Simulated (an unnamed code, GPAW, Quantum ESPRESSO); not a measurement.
# Monolayer Ta2CS2: surface electronic structure

Wanted: the bands by layer, the work function or ionisation potential, and valence spectra of monolayer Ta2CS2. Spin–orbit coupling is left out of the bands unless a step names it.

Main program and level: unnamed code, Quantum ESPRESSO 7.5 and GPAW 26.7.0; DFT, LDA, plane-wave PAW, default files, scalar-relativistic, in the first sound run; inputs show where later runs differ.

## Step 1: The starting structure

The structure is trigonal, space group R-3m (No. 166). The conventional cell has a = 3.288 Å, b = 3.288 Å, c = 26.594 Å, α = 90.00°, β = 90.00°, γ = 120.00°. Ta has 3 C at 2.24 Å and 3 S at 2.48 Å nearest. Nearest to S lie 3 Ta at 2.48 Å. C has 6 Ta at 2.24 Å nearest. Farther neighbours and most contacts between anions are not listed.

## Step 2: The crystal that the slab is cut from

The crystal itself, as given and without relaxation, is the reference for what the surface changes.

File input.yaml:

```yaml
crystal:
  lattice:
    - [1.6439214116, 0.9491184695, 8.8648182463]
    - [-1.6439214116, 0.9491184695, 8.8648182463]
    - [0.0, -1.898236939, 8.8648182463]
  atoms:
    - { symbol: Ta, position: [0.3778369, 0.3778369, 0.3778369] }
    - { symbol: Ta, position: [0.6221631, 0.6221631, 0.6221631] }
    - { symbol: S, position: [0.22857804, 0.22857804, 0.22857804] }
    - { symbol: S, position: [0.77142196, 0.77142196, 0.77142196] }
    - { symbol: C, position: [0.0, 0.0, 0.0] }
kpoints:
  mp_grid: { grid: [14, 14, 14] }
scf:
  occupations: { method: fermi_dirac, width: 0.05 }
  n_extra_bands: 12
hamiltonian:
  xc: lda
  pseudopotentials: { kind: paw }
output:
  forces: true
  stress: true
  efg: { contact_densities: true }
  dos:
    projected: true
    de: 0.05
    e_range: [-30, 12]
    nscf_kmesh: { grid: [20, 20, 20] }
```

The run is started by

```bash
dft run input.yaml --threads 4 --pin off --max-ram 12288MiB --backend cpu --events-out ev --progress --plain --runs-dir out
```

Numbers of over 12 decimals in the logs are rounded to 6 here.

Log:

```text
basis.fft_grid_basis auto: the FFT boxes are laid along the combinations [[1, 0, -1], [0, 1, -1], [0, 0, 1]] of the cell's own vectors, 3.288, 3.288 and 9.066 Å long. The dense box has 24×24×64 points. Along the cell's own vectors, as sized, it would have 64×64×64, 7.11 times as many. Of the 12 symmetry operations that the crystal satisfies within crystal.symmetry.tolerance (time reversal apart; of a slab, those that [...]
scf.n_extra_bands = 12 over 21 filled bands (N_el = 42.0): the run solves 33 bands
Ta: output.efg is read without spin–orbit coupling, which moves field gradients at and beside such atoms by some per cent and up to a factor of two; PAW files take it under magnetization.noncollinear and magnetization.spin_orbit
Engine: dft, aarch64-unknown-linux-gnu
Pseudopotentials: kind: paw
Pseudopotential: Ta, paw, valence charge 13, recommended cutoff 420 eV (normal), Ta.paw
Pseudopotential: S, paw, valence charge 6, recommended cutoff 420 eV (normal), S.paw
Pseudopotential: C, paw, valence charge 4, recommended cutoff 420 eV (normal), C.paw
Functional definition: SPW92
  exchange = slater_x
  correlation = pw_c
Crystal: 5 atoms, lattice volume = 82.989 Å³
Basis set: ecut = 420 eV, 1631 PW (Γ), FFT grids on a1−a3, a2−a3, a3
Bands: 33, of which v1, the nominal top of the filled ones, is band 21 counted from 1 (20 counted from 0)
Symmetry: 12 space group operations
Space group: R-3m (ITA 166), of the structure as read, at distance tolerance 4.4e-5 Å
k-points: 288 of 2744
Non-local potential: Ta, projectors of the file, l = 0: 3, l = 1: 2, l = 2: 2, l = 3: 1
Non-local potential: S, projectors of the file, l = 0: 2, l = 1: 2, l = 2: 2
Non-local potential: C, projectors of the file, l = 0: 2, l = 1: 2, l = 2: 1
PAW form: soft (Blöchl's): semilocal exchange-correlation on the pseudo side does not see the compensation charge
PAW frozen core: Ta, regenerated for the run's functional, and the local potential with it (the file was generated under x = pbe(κ = 0.804, μ = 0.219515), c = pbe(β = 0.066725))
PAW frozen core: S, regenerated for the run's functional, and the local potential with it (the file was generated under x = pbe(κ = 0.804, μ = 0.219515), c = pbe(β = 0.066725))
PAW frozen core: C, regenerated for the run's functional, and the local potential with it (the file was generated under x = pbe(κ = 0.804, μ = 0.219515), c = pbe(β = 0.066725))
PAW one-centre angular grid: Ta, 590 points (default); XC on 64 Gauss nodes
PAW one-centre angular grid: S, 110 points (default); XC on 64 Gauss nodes
PAW one-centre angular grid: C, 110 points (default); XC on 64 Gauss nodes
Initial density: superposition of atomic densities (neutral atoms: chi_scale 0, normalization atom), corrected by the library's trained network
Initial wavefunctions: pseudopotential atomic-orbital guess
Functional: x = slater, c = lda
SCF iter   1: F=—  HF=-21352.321541 eV  |F-HF|=—  |Δ(HF+E_count)|=         —  Δρ=1.07e-2  dr2=4.54e-1  ethr=1.77e-3  ⟨swp⟩=6.0  Hψ=44907  notcnv=0  defer=320
preconditioner: auto → LDOS  [metal: Δε(μ)=0.009 eV  Ē_g=10.227 eV  σ=0.050 eV  W_gap=0.04  n_scr=24 (ndim 8)  ℏωp=20.8 eV  f_vac=0.036  D(μ)=1.32/eV (n_scr^D=4)  β→1.0]
SCF iter   2: F=—  HF=-21352.292552 eV  |F-HF|=—  |Δ(HF+E_count)|=   2.90e-2  Δρ=7.28e-3  dr2=1.93e-1  ethr=1.08e-3  ⟨swp⟩=2.7  Hψ=14008  notcnv=0  defer=1383
SCF iter   3: F=—  HF=-21352.265779 eV  |F-HF|=—  |Δ(HF+E_count)|=   2.68e-2  Δρ=1.44e-3  dr2=4.90e-3  ethr=4.60e-4  ⟨swp⟩=2.2  Hψ=12434  notcnv=0  defer=1387
SCF iter   4: F=—  HF=-21352.264734 eV  |F-HF|=—  |Δ(HF+E_count)|=   1.05e-3  Δρ=2.55e-4  dr2=4.82e-5  ethr=1.17e-5  ⟨swp⟩=2.0  Hψ=11723  notcnv=0  defer=1387
SCF iter   5: F=—  HF=-21352.264722 eV  |F-HF|=—  |Δ(HF+E_count)|=   1.18e-5  Δρ=5.17e-5  dr2=1.28e-6  ethr=1.15e-7  ⟨swp⟩=2.0  Hψ=12645  notcnv=0  defer=1387
SCF iter   6: F=-21352.264722 eV  HF=-21352.264722 eV  |F-HF|=2.28e-8  |Δ(HF+E_count)|=   5.42e-8  Δρ=8.60e-6  dr2=4.88e-8  ethr=2.38e-10  ⟨swp⟩=12.5  Hψ=52339  notcnv=0
SCF 1 converged in 6 iterations: F = -21352.264722 eV  dr2 = 4.88e-8
  greatest PAW one-centre occupation: 1.000 electrons in one spin orbital (limit 2), on the Ta atom at site 1 (counted from 0), in its partial waves of l = 0
NSCF: frozen V_eff on 781 k-points
SCF converged after 6 iterations
Free energy (F): -21352.264722 eV
Harris-Foulkes:  -21352.264722 eV  (|F-HF|=2.28e-8)
Internal energy: -21352.253409 eV  (E = F + TS)
E sigma→0 (E₀):  -21352.259066 eV
Entropy (-TS):   -0.011313 eV (-2.263 meV/atom)
Fermi energy:    11.913836 eV
--- Per-component energies (eV) ---
  E_band       = -344.692182
  E_kinetic    = 1035.790921
  E_local      = -3524.433048  (includes V_loc(G=0)·N_el)
  E_nonlocal   = 126.455969
  E_hartree    = 1458.577558
  E_xc         = -675.472547
  E_vxc        = -644.945567  (∫ρ·V_xc dr)
  E_paw        = -17526.876280  (= ΣΔE_a)
  E_vpaw       = -254.721827  (= ΣTr[D̂ρ^β])
  E_aug_tail   = 0.000351  (compensation charges beyond the density's cutoff)
  E_ewald      = -2247.183366
  E_core_change = 0.887033  (= ΣΔE_core)
  E_smearing   = -0.011313  (= −TS)
  E_closure    = -0.000000  (closes the sum)
  Σ components = -21352.264722   (vs F -21352.264722, Δ=0.00e0)
--- Forces (eV/Å), atoms counted from 1 ---
  atom   1  Ta     0.00000000     0.00000000    -0.41699159
  atom   2  Ta     0.00000000    -0.00000000     0.41699159
  atom   3  S      0.00000000    -0.00000000     0.19721358
  atom   4  S      0.00000000     0.00000000    -0.19721358
  atom   5  C     -0.00000000    -0.00000000    -0.00000000
  max |Σ_I F_I| component: 8.33e-17 eV/Å
--- Stress (GPa, compression-positive) ---
       -8.083564       0.000000       0.000000
        0.000000      -8.083564      -0.000000
        0.000000      -0.000000      -5.595064
  P = ⅓ Tr σ = -7.2541 GPa (-72.541 kbar)
--- PAW observables at the nuclei: V_zz in 10²¹ V/m², potentials from the cell's mean, atoms counted from 1 ---
  atom   1  Ta V_zz =    -8.932381   η = 0.0000   by run symmetry: allowed
            electrostatic potential = -14490.799813 V   contact ρ = 8123659.664566 e/Å³
  atom   2  Ta V_zz =    -8.932381   η = 0.0000   by run symmetry: allowed
            electrostatic potential = -14490.799813 V   contact ρ = 8123659.664566 e/Å³
  atom   3  S  V_zz =    -2.414656   η = 0.0000   by run symmetry: allowed
            electrostatic potential = -1640.321413 V   contact ρ = 19606.688990 e/Å³
  atom   4  S  V_zz =    -2.414656   η = 0.0000   by run symmetry: allowed
            electrostatic potential = -1640.321413 V   contact ρ = 19606.688990 e/Å³
  atom   5  C  V_zz =    +0.196313   η = 0.0000   by run symmetry: allowed
            electrostatic potential = -420.892120 V   contact ρ = 852.359935 e/Å³
--- Band table (eV; the first three rows and the last of 288) ---
  k-point 0: bands = [... 17 lower, 10.6340, 11.1353, 11.1353, 11.6659, 11.6659, 11.6927, 13.6539, 13.6539, ... 8 higher]
  k-point 1: bands = [... 17 lower, 10.5058, 10.7537, 10.7764, 11.4006, 11.9825, 12.1268, 13.6391, 13.7776, ... 8 higher]
  k-point 2: bands = [... 17 lower, 9.6463, 10.3273, 10.5881, 11.0419, 12.2846, 12.4927, 13.6798, 14.1973, ... 8 higher]
  k-point 287: bands = [... 17 lower, 9.6471, 11.1328, 11.1328, 11.6210, 11.6210, 12.1305, 13.6582, 13.6582, ... 8 higher]
```

The job ended after 31 s (4 threads of Arm Neoverse V2, shared host; peak memory 1.1 GiB).

Numbers from this step:

```
free energy                                    : -21352.2647 eV
energy at zero smearing                        : -21352.2591 eV
smearing term TS                               : 0.01131 eV
Fermi energy                                   : 11.91 eV
symmetry operations                            : 12
pressure                                       : -7.254 GPa
zero of energy                                 : Fermi level
share of occupied states in no projected shell : 0.0089 of the occupied states in the window
DOS at the Fermi level                         : 1.382 states/eV/cell
```

Recipe: projected DOS times atomic cross section and asymmetry factor (unpolarised light, 54.7° from the beam), occupied states only, Fermi edge at 20 K, a Lorentzian width of 0.05 eV growing by 0.03 eV per eV of binding energy, and a resolution of 0.35 eV. The files freeze Ta 4f, so the spectra stop above those lines. Curves are cut 10 eV under the photon energy, above any shell that the free atom's threshold puts out of reach, or at the lower edge of the window: 11.2 eV at 21.2 eV, 16 eV at 40.8 eV, 16 eV at 1253.6 eV, 16 eV at 1486.7 eV and 16 eV at 8047.8 eV. Matrix elements of the solid and inelastic losses aren't modelled, nor non-dipole terms, which matter above 3 keV.

Share of each shell in the spectrum's area (%), by photon energy:

```csv
shell,21.2 eV,40.8 eV,1253.6 eV,1486.7 eV,8047.8 eV
Ta 6s,0.0,0.1,1.5,1.6,6.3
Ta 5d,65.2,66.1,56.6,59.3,60.9
S 3s,0.0,4.6,22.1,22.0,26.8
S 3p,17.4,7.4,16.5,14.2,3.7
C 2s,0.3,4.3,2.8,2.5,1.3
C 2p,16.9,17.4,0.3,0.2,0.0
```

Cross sections used, in Mb an electron:

```csv
shell,21.2 eV,40.8 eV,1253.6 eV,1486.7 eV,8047.8 eV
Ta 6s,0.025,0.013,3.0e-4,2.3e-4,1.1e-5
Ta 5d,5.2,1.4,0.0017,0.0012,1.6e-5
S 3s,-,0.21,0.0014,9.8e-4,1.5e-5
S 3p,1.1,0.14,4.3e-4,2.5e-4,8.4e-7
C 2s,0.58,0.56,5.0e-4,3.1e-4,2.0e-6
C 2p,2.7,0.84,1.9e-5,9.8e-6,1.2e-8
```

At the Fermi level the DOS is 1.38 states/eV a cell, and on the broadened curves Ta 5d holds 53 % of the total there.

## Step 3: Relaxing the atoms

System of this step: Ta2CS2. The cell holds 5 atoms: 2 S, 2 Ta and 1 C. Its edges and angles: a = 3.288 Å, b = 3.288 Å, c = 20.572 Å, α = 90.0°, β = 90.0°, γ = 120.0°. It derives from Ta2CS2. How the cell was made: sheets cut from a layered crystal; 1 sheet. Regions: L1, 1 atom (1 S); L2, 1 atom (1 Ta); L3, 1 atom (1 C); in, 1 atom (1 Ta); rest, 1 atom (1 S). Vacuum lies along c.

The cut or typed positions aren't at rest, and spectra shift with geometry, so the relaxation comes first. A dispersion term is on. Its parameters are those fitted for PBE, a rough choice beside LDA, which binds strongly by itself.

File input.yaml:

```yaml
crystal:
  lattice:
    - [3.287842823, 0.0, 0.0]
    - [-1.643921412, 2.847355409, 0.0]
    - [0.0, 0.0, 20.5718198144]
  atoms:
    - { symbol: S, position: [0.333333333, 0.666666667, 0.6354236] }
    - { symbol: Ta, position: [0.0, 0.0, 0.557532493] }
    - { symbol: C, position: [0.666666667, 0.333333333, 0.5] }
    - { symbol: Ta, position: [0.333333333, 0.666666667, 0.442467507] }
    - { symbol: S, position: [0.0, 0.0, 0.3645764] }
kpoints:
  mp_grid: { grid: [12, 12, 1] }
scf:
  occupations: { method: fermi_dirac, width: 0.05 }
  n_extra_bands: 8
hamiltonian:
  xc: lda
  pseudopotentials: { kind: paw }
  dispersion: d3bj
output:
  forces: true
  write_potential: true
  volumetric_format: []
relax:
  f_tol: 0.03
  max_steps: 45
```

Log:

```text
Warning: the engine holds no damping parameters fitted to this dispersion correction and functional, so the run takes those fitted to pbe (hamiltonian.dispersion, under Limitations)
[...]
Crystal: 5 atoms, lattice volume = 192.586 Å³
Basis set: ecut = 420 eV, 3837 PW (Γ)
Bands: 29, of which v1, the nominal top of the filled ones, is band 21 counted from 1 (20 counted from 0)
Symmetry: 12 space group operations
[...]
k-points: 19 of 144
[...]
SCF iter   1: F=—  HF=-21353.918920 eV  |F-HF|=—  |Δ(HF+E_count)|=         —  Δρ=6.75e-3  dr2=4.02e-1  ethr=1.77e-3  ⟨swp⟩=8.5  Hψ=3277  notcnv=0  defer=12
[...]
SCF iter   6: F=-21353.868115 eV  HF=-21353.868115 eV  |F-HF|=6.56e-8  |Δ(HF+E_count)|=   7.90e-7  Δρ=6.79e-6  dr2=6.46e-8  ethr=6.60e-9  ⟨swp⟩=11.2  Hψ=4871  notcnv=0
SCF 1 converged in 6 iterations: F = -21353.868115 eV  dr2 = 6.46e-8
[...]
relax step   1: F+E_penalty+E_count = -21353.86811476 eV  Δ(F+E_penalty+E_count) = +0.000e0 eV  max|allowed force component| = 4.771e-1 eV/Å  Δτ_max = 0.0000 Å  (6 SCF iters, dr2 threshold 2.25e-5 eV, accepted)
[...]
iter 1 solved again at ethr=8.98e-4 eV; its pass at ethr=3.10e-3 eV (dr2=3.77e-1 eV) is discarded
SCF iter   1: F=—  HF=-21353.843707 eV  |F-HF|=—  |Δ(HF+E_count)|=         —  Δρ=9.27e-3  dr2=4.00e-1  ethr=8.98e-4  ⟨swp⟩=1.5  Hψ=2519  notcnv=0  defer=36
eigensolver tolerance schedule calibrated: the retry pair's looser diagonalisation under-reported the residual by θ = 0.06 (0.11/decade); ethr = c·dr2/N_el runs at the constant in force after the calibration composes with the one it found (an armed cap, an earlier calibration), c = 9.1e-2
[...]
SCF iter   2: F=—  HF=-21353.793118 eV  |F-HF|=—  |Δ(HF+E_count)|=   5.06e-2  Δρ=3.14e-3  dr2=4.32e-2  ethr=8.63e-4  ⟨swp⟩=3.1  Hψ=886  notcnv=0  defer=36
[...]
SCF iter   5: F=-21353.785249 eV  HF=-21353.785249 eV  |F-HF|=3.74e-7  |Δ(HF+E_count)|=   5.22e-6  Δρ=3.06e-5  dr2=2.59e-6  ethr=3.07e-8  ⟨swp⟩=14.8  Hψ=5882  notcnv=0
SCF 2 converged in 5 iterations: F = -21353.785249 eV  dr2 = 2.59e-6
relax step   2: F+E_penalty+E_count = -21353.78524930 eV  Δ(F+E_penalty+E_count) = +8.287e-2 eV  max|allowed force component| = 1.289e0 eV/Å  Δτ_max = 0.1445 Å  (5 SCF iters, dr2 threshold 1.42e-5 eV, rejected (line search))
[...]
SCF iter   7: F=-21353.911448 eV  HF=-21353.911448 eV  |F-HF|=1.56e-8  |Δ(HF+E_count)|=   1.03e-7  Δρ=2.33e-6  dr2=7.11e-9  ethr=2.38e-10  ⟨swp⟩=12.2  Hψ=4412  notcnv=0
SCF 3 converged in 7 iterations: F = -21353.911448 eV  dr2 = 7.11e-9
relax step   3: F+E_penalty+E_count = -21353.91144820 eV  Δ(F+E_penalty+E_count) = -4.333e-2 eV  max|allowed force component| = 3.193e-2 eV/Å  Δτ_max = 0.0566 Å  (7 SCF iters, accepted)
SCF iter   1: F=—  HF=-21353.911533 eV  |F-HF|=—  |Δ(HF+E_count)|=         —  Δρ=6.62e-5  dr2=1.88e-5  ethr=1.21e-6  ⟨swp⟩=2.0  Hψ=1042  notcnv=0  defer=36
[...]
SCF iter   4: F=-21353.911513 eV  HF=-21353.911513 eV  |F-HF|=3.57e-9  |Δ(HF+E_count)|=   4.22e-8  Δρ=1.36e-6  dr2=1.04e-8  ethr=2.38e-10  ⟨swp⟩=12.6  Hψ=4359  notcnv=0
SCF 4 converged in 4 iterations: F = -21353.911513 eV  dr2 = 1.04e-8
relax step   4: F+E_penalty+E_count = -21353.91151324 eV  Δ(F+E_penalty+E_count) = -6.504e-5 eV  max|allowed force component| = 1.268e-2 eV/Å  Δτ_max = 0.0019 Å  (4 SCF iters, accepted)
NSCF: frozen V_eff on 19 k-points
the band table was solved once a step of the walk had ended and its energy, with any forces and stress, was formed, with the checks that follow a solve (3853 applications of the Hamiltonian). They found nothing against the state; the energy, forces and stress were not computed again (output.eigenvalues in the input reference)
WARN: The output density's exchange-correlation potential varies sharply where the density is thin. Do not read a vacuum level from v_tot or v_xc, or from such a field of the output density. On a cell that repeats whose density bears no net charge and no dipole along the vacuum's axis use v_es (v_loc + v_h of the components); under efield.dipole_correction with no amplitude use v_es + v_field, which holds any externa [...]
SCF converged after 4 iterations
Free energy (F): -21353.911513 eV
[...]
Internal energy: -21353.895230 eV  (E = F + TS)
E sigma→0 (E₀):  -21353.903372 eV
Entropy (-TS):   -0.016283 eV (-3.257 meV/atom)
Fermi energy:    1.879161 eV
[...]
--- Forces (eV/Å), atoms counted from 1 ---
  atom   1  S     -0.00000000    -0.00000000    -0.00756669
  atom   2  Ta    -0.00000000     0.00000000     0.01268400
  atom   3  C      0.00000000     0.00000000     0.00000000
  atom   4  Ta     0.00000000     0.00000000    -0.01268400
  atom   5  S      0.00000000     0.00000000     0.00756669
  max |Σ_I F_I| component: 1.85e-17 eV/Å
--- Band table (eV; the first three rows and the last of 19) ---
  k-point 0: bands = [... 17 lower, -0.0378, 0.9660, 0.9660, 1.6200, 1.6200, 2.0073, 3.7740, 3.7740, ... 4 higher]
  k-point 1: bands = [... 17 lower, 0.1058, 0.4096, 0.5379, 1.3673, 1.9810, 2.4060, 3.7579, 3.9425, ... 4 higher]
  k-point 2: bands = [... 17 lower, -0.4735, 0.1593, 0.2247, 0.8117, 2.3198, 2.8734, 3.8333, 4.5061, ... 4 higher]
  k-point 18: bands = [... 17 lower, -1.7869, -1.5045, -1.5045, 2.6179, 2.6179, 2.8421, 4.9705, 4.9705, ... 4 higher]
--- Relaxed structure (4 steps of the walk, 3 accepted, 0 SCFs on fresh bases) ---
  F+E_penalty+E_count = -21353.91151324 eV   max|allowed force component| = 1.268e-2 eV/Å
  atoms:
    - { symbol: S, position: [0.333333, 0.666667, 0.632580] }
    - { symbol: Ta, position: [1.5731924185734036e-17, -1.7854204666082098e-17, 0.555809] }
    - { symbol: C, position: [0.666667, 0.333333, 0.5] }
    - { symbol: Ta, position: [0.333333, 0.666667, 0.444191] }
    - { symbol: S, position: [1.8173750388854837e-17, -1.6633291564521697e-17, 0.367420] }
```

Wall time 5 s (4 threads); peak memory 0.52 GiB.

Step by step:

```csv
step,energy less that of the first step (eV),largest force component (eV/Å)
1,0.0000,0.4771
2,0.0829,1.2888
3,-0.0433,0.0319
4,-0.0434,0.0127
```

Relaxation step 2 was tried and not accepted.

Forces are held to the 12 operations that the run works with; a distortion that breaks them can't arise in this run.

The atoms that moved most (Å):

```csv
atom,dx,dy,dz,length
S5,0.000,0.000,0.058,0.058
S1,0.000,0.000,-0.058,0.058
Ta4,0.000,0.000,0.035,0.035
Ta2,0.000,0.000,-0.035,0.035
```

The relaxed structure:

```xyz
5
Lattice="3.2878 0.0000 0.0000 -1.6439 2.8474 0.0000 0.0000 0.0000 20.5718" Properties=species:S:1:pos:R:3
S     0.0000    1.8982   13.0133
Ta    0.0000    0.0000   11.4340
C     1.6439    0.9491   10.2859
Ta    0.0000    1.8982    9.1378
S     0.0000    0.0000    7.5585
```

Numbers from this step:

```yaml
free_energy: -21353.9115 eV
energy_at_zero_smearing: -21353.9034 eV
smearing_term_ts: 0.01628 eV
fermi_energy: 1.879 eV
work_function_upper_face: 5.673 eV
work_function_lower_face: 5.673 eV
```

The relaxation ends 8.7 meV an atom lower, with a largest force component of 0.013 eV/Å.

(Part 1 of 8 ends here.)

[Logs are printed without paths, hosts, clocks, repeated set-up lines and the standing remarks that a program may print on its own settings, such as how far it seeks lower states.]

[Hosts, paths, dates, database ids (printed as entryN), source tags and the programs' standing remarks are cut or masked in the printed files.]

[Maps of the electrostatic potential energy from the unnamed code leave out the sawtooth potential of an applied field or a dipole correction, so their vacuum need not be flat; work functions include it.]
